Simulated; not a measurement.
# ZnGeP2 (I-42d): the dielectric response by several routes, part 2 of 2

Wanted: ε∞ of ZnGeP2 (I-42d) from perturbation theory, a sum over states and the RPA step of G0W0, with cost.

Linear response on PBE, plane waves, PAW. Known limits of the many-body steps: not at the basis limit; no spin-orbit coupling.

So far. Step 2 (Response to a homogeneous field): One over ε∞ averages 0.08, well under the quarter of exact exchange in PBE0, which by this rule of thumb may open the gap too far. Step 3 (Independent-particle spectrum): The sum gives ε∞ = 12.59 and 12.81 without local fields.

The database entry behind the starting cell differs from later determinations by our own check (c about 0.5 % long), so it need not match the best structure at ambient conditions.

## (3) Independent-particle spectrum (continued)

Level of this step: independent-particle optics on PBE, plane waves, PAW.

Independent particles, no local fields, Gaussian width 0.2 eV. ε₁ against photon energy:

| photon energy (eV) | xx=yy | zz |
| --- | --- | --- |
| 0.0 | 12.5 | 12.8 |
| 0.5 | 12.8 | 13.1 |
| 1.0 | 13.8 | 14.1 |
| 1.5 | 16.3 | 16.8 |
| 2.0 | 21.6 | 21.9 |
| 2.5 | 13.9 | 13.1 |
| 3.0 | 12.8 | 14.0 |
| 3.5 | 11.5 | 13.5 |
| 4.0 | 9.31 | 3.32 |
| 4.5 | 2.41 | -0.903 |
| 5.0 | -1.90 | -0.820 |
| 5.5 | -5.88 | -2.53 |
| 6.0 | -5.37 | -4.89 |
| 6.5 | -4.90 | -4.62 |
| 7.0 | -4.94 | -4.85 |
| 7.5 | -4.26 | -4.32 |
| 8.0 | -3.24 | -3.39 |
| 8.5 | -2.88 | -2.78 |
| 9.0 | -2.64 | -2.65 |
| 9.5 | -2.18 | -2.03 |
| 10.0 | -2.07 | -1.91 |
| 10.5 | -1.84 | -1.72 |
| 11.0 | -1.59 | -1.59 |
| 11.5 | -1.33 | -1.32 |
| 12.0 | -1.11 | -1.13 |
| 12.5 | -0.970 | -1.03 |
| 13.0 | -0.843 | -0.898 |
| 13.5 | -0.694 | -0.695 |
| 14.0 | -0.533 | -0.523 |
| 14.5 | -0.400 | -0.394 |
| 15.0 | -0.301 | -0.320 |
| 15.5 | -0.220 | -0.238 |
| 16.0 | -0.129 | -0.146 |
| 16.5 | -0.0736 | -0.0542 |
| 17.0 | 0.00107 | -0.0205 |
| 17.5 | 0.0451 | 0.0302 |
| 18.0 | 0.0980 | 0.103 |
| 18.5 | 0.143 | 0.151 |
| 19.0 | 0.185 | 0.187 |
| 19.5 | 0.247 | 0.247 |
| 20.0 | 0.288 | 0.290 |
| 20.5 | 0.327 | 0.328 |
| 21.0 | 0.361 | 0.354 |
| 21.5 | 0.381 | 0.377 |
| 22.0 | 0.419 | 0.413 |
| 22.5 | 0.453 | 0.449 |
| 23.0 | 0.479 | 0.477 |
| 23.5 | 0.508 | 0.501 |
| 24.0 | 0.529 | 0.527 |
| 24.5 | 0.549 | 0.548 |
| 25.0 | 0.568 | 0.563 |

## (4) RPA screening from the G0W0 run

Now the one-shot GW correction: screening in the RPA, then the self-energy of the levels asked for.

This step: G0W0 on PBE, plane waves, PAW.

input.yaml reads:

```yaml
crystal:
  lattice:
    - [-2.73, 2.73, 5.38]
    - [2.73, -2.73, 5.38]
    - [2.73, 2.73, -5.38]
  atoms:
    - { symbol: Zn, position: [0.0, 0.0, 0.0] }
    - { symbol: Zn, position: [0.75, 0.25, 0.5] }
    - { symbol: Ge, position: [0.5, 0.5, 0.0] }
    - { symbol: Ge, position: [0.25, 0.75, 0.5] }
    - { symbol: P, position: [0.375, 0.3778799897, 0.5028799897] }
    - { symbol: P, position: [0.6221200103, 0.125, 0.9971200103] }
    - { symbol: P, position: [0.875, 0.8721200103, 0.4971200103] }
    - { symbol: P, position: [0.1278799897, 0.625, 0.0028799897] }
kpoints:
  mp_grid: { grid: [4, 4, 4] }
hamiltonian:
  xc: pbe
scf:
  occupations: { method: fixed }
gw:
  n_empty_bands: 953
  ecut_chi: 190.0
  qp_bands: [v2, c2]
  qp_kpoints: band_edges
  screening: { model: contour_deformation }
```

Launch:

```bash
dft run input.yaml --threads 3 --pin off --max-ram 92160MiB --backend cuda --events-out ev --progress --plain --runs-dir out --devices 1 --max-vram 13GiB
```

Numbers of over 12 decimals in the logs are rounded to 6 here.

Log:

```text
GPUs: using 1 of 1 available (devices: 1).
[...]
GPU FFT provider: cuFFT
GPU libraries: cuBLAS 13.8.2, cuFFT 12.4.0, cuSOLVER 12.3.4
Crystal: 8 atoms, lattice volume = 160.386 Å³
Basis set: ecut = 420 eV, 3081 PW (Γ)
Bands: 44, of which v1, the nominal top of the filled ones, is band 36 counted from 1 (35 counted from 0)
Symmetry: 8 space group operations
[...]
k-points: 13 of 64 (time reversal used)
[...]
1    38      9.4132   -10.5959    -4.1256   -14.8232  0.7574     9.5151     9.5149  root
[...]
12    35      5.9800   -17.1986     1.8940   -14.6125  0.7435     5.2772     5.2880  root
    12    36      5.9800   -17.1986     1.8940   -14.6125  0.7435     5.2772     5.2880  root
    12    37      8.5756    -9.3569    -3.7327   -13.0725  0.7724     8.5585     8.5585  root
    12    38      8.5756    -9.3569    -3.7327   -13.0725  0.7724     8.5585     8.5585  root
[key lines of the parts left out:]
SCF converged after 7 iterations
Free energy (F): -18252.565913 eV
Fermi energy:    7.334774 eV
```

Elapsed: 1.7 min, on 1 × NVIDIA H100 80GB HBM3 (shared by 6 runs) with 3 threads of AMD EPYC 7R13 (Zen 3), shared host; peak memory 3.6 GiB.

Numbers from this step:

* bands summed: 989
* RPA ε∞ on this mesh (eigenvalues): 12.73, 12.73, 13.18
* plane waves in the screening matrix: 977
* G0W0 gap on the mesh: 1.845 eV
* k of the valence top: 0, 0, 0
* k of the conduction bottom: -0.5, -0.5, -0.5
* starting gap on the mesh: 1.196 eV
* least direct G0W0 gap on the computed points: 1.895 eV

The gap on the mesh goes from 1.20 eV to 1.85 eV, a correction of +0.65 eV, though a band edge has moved to another state.

Mean over the mesh in bins of 0.25 1/Å. The static inverse dielectric function, diagonal by length of q+G:

length of q+G (Å⁻¹), static inverse dielectric function, diagonal and a bar from the least value:
```
     0.32      0.123 
     0.51      0.170 ##
     0.75      0.235 ####
     0.99      0.306 ######
     1.25      0.385 #########
     1.51      0.464 ############
     1.76      0.533 ##############
     2.00      0.598 ################
     2.26      0.657 ##################
     2.50      0.705 ####################
     2.75      0.748 ######################
     3.01      0.787 #######################
     3.25      0.820 ########################
     3.51      0.849 #########################
     3.76      0.876 ##########################
     4.00      0.899 ###########################
     4.25      0.918 ###########################
     4.50      0.933 ############################
     4.75      0.945 ############################
     5.00      0.955 #############################
     5.25      0.963 #############################
     5.51      0.969 #############################
     5.75      0.975 #############################
     6.00      0.979 ##############################
     6.25      0.983 ##############################
     6.50      0.986 ##############################
     6.75      0.989 ##############################
     6.97      0.991 ##############################
```

## (5) The values together

Times are wall times on 1 × NVIDIA H100 80GB HBM3 (shared by 6 runs) with 3 threads of AMD EPYC 7R13 (Zen 3), shared host, good to a factor of about two.

| method | mesh | ε∞, low | middle | high | mean | time |
| --- | --- | --- | --- | --- | --- | --- |
| perturbation theory (local fields and xc kernel) | 6×6×6 (response on 1200 points) | 11.92 | 11.92 | 12.23 | 12.02 | 2 min |
| sum over states (no local fields) | 6×6×6 | 12.59 | 12.59 | 12.81 | 12.66 | 44 s |
| RPA with local fields, on the GW mesh | 4×4×4 | 12.73 | 12.73 | 13.18 | 12.88 | 1.7 min |

## (6) Results

```json
{"perturbation theory (local fields and xc kernel)": "11.92, 11.92, 12.23", "sum over states (no local fields)": "12.59, 12.59, 12.81", "RPA with local fields, on the GW mesh": "12.73, 12.73, 13.18"}
```

Mean Born effective charge: Zn1 1.59, Ge3 2.13, P5 -1.86 e. The ε₂ (xx=yy) has its highest peak at 4.4 eV. The loss function (xx=yy) has its highest peak at 17.7 eV. The sum without local fields gives 12.66 in the mean against 12.02 by perturbation theory; local fields lower ε∞ and the xc kernel gives part of it back, though the sum also carries the error of its own mesh. The RPA values on the 4×4×4 mesh average 1.07 times those of perturbation theory (means 12.88 and 12.02). Without the xc kernel RPA should lie a little lower; it lies higher here. Perturbation theory sums its response on a denser mesh of its own, so the coarser sum of the GW run is the likely cause. PBE usually puts the gap too low, which tends to raise ε∞. Ions are clamped, so the lattice part of the static constant is not in these numbers.

[Paths, hosts, dates, memory and timing lines, banners, echoed tables and standing remarks are left out of the program output.]

[Logs are printed without paths, hosts, clocks, repeated set-up lines and the standing remarks that a program may print on its own settings, such as how far it seeks lower states.]

[Runs of the session that timed out or met a known fault of the program may be left out.]

[Cells called generated may have been cut or substituted from an entry of the Crystallography Open Database or the Materials Project.]

[Hosts, paths, dates, database ids (printed as entryN), source tags and the programs' standing remarks are cut or masked in the printed files.]
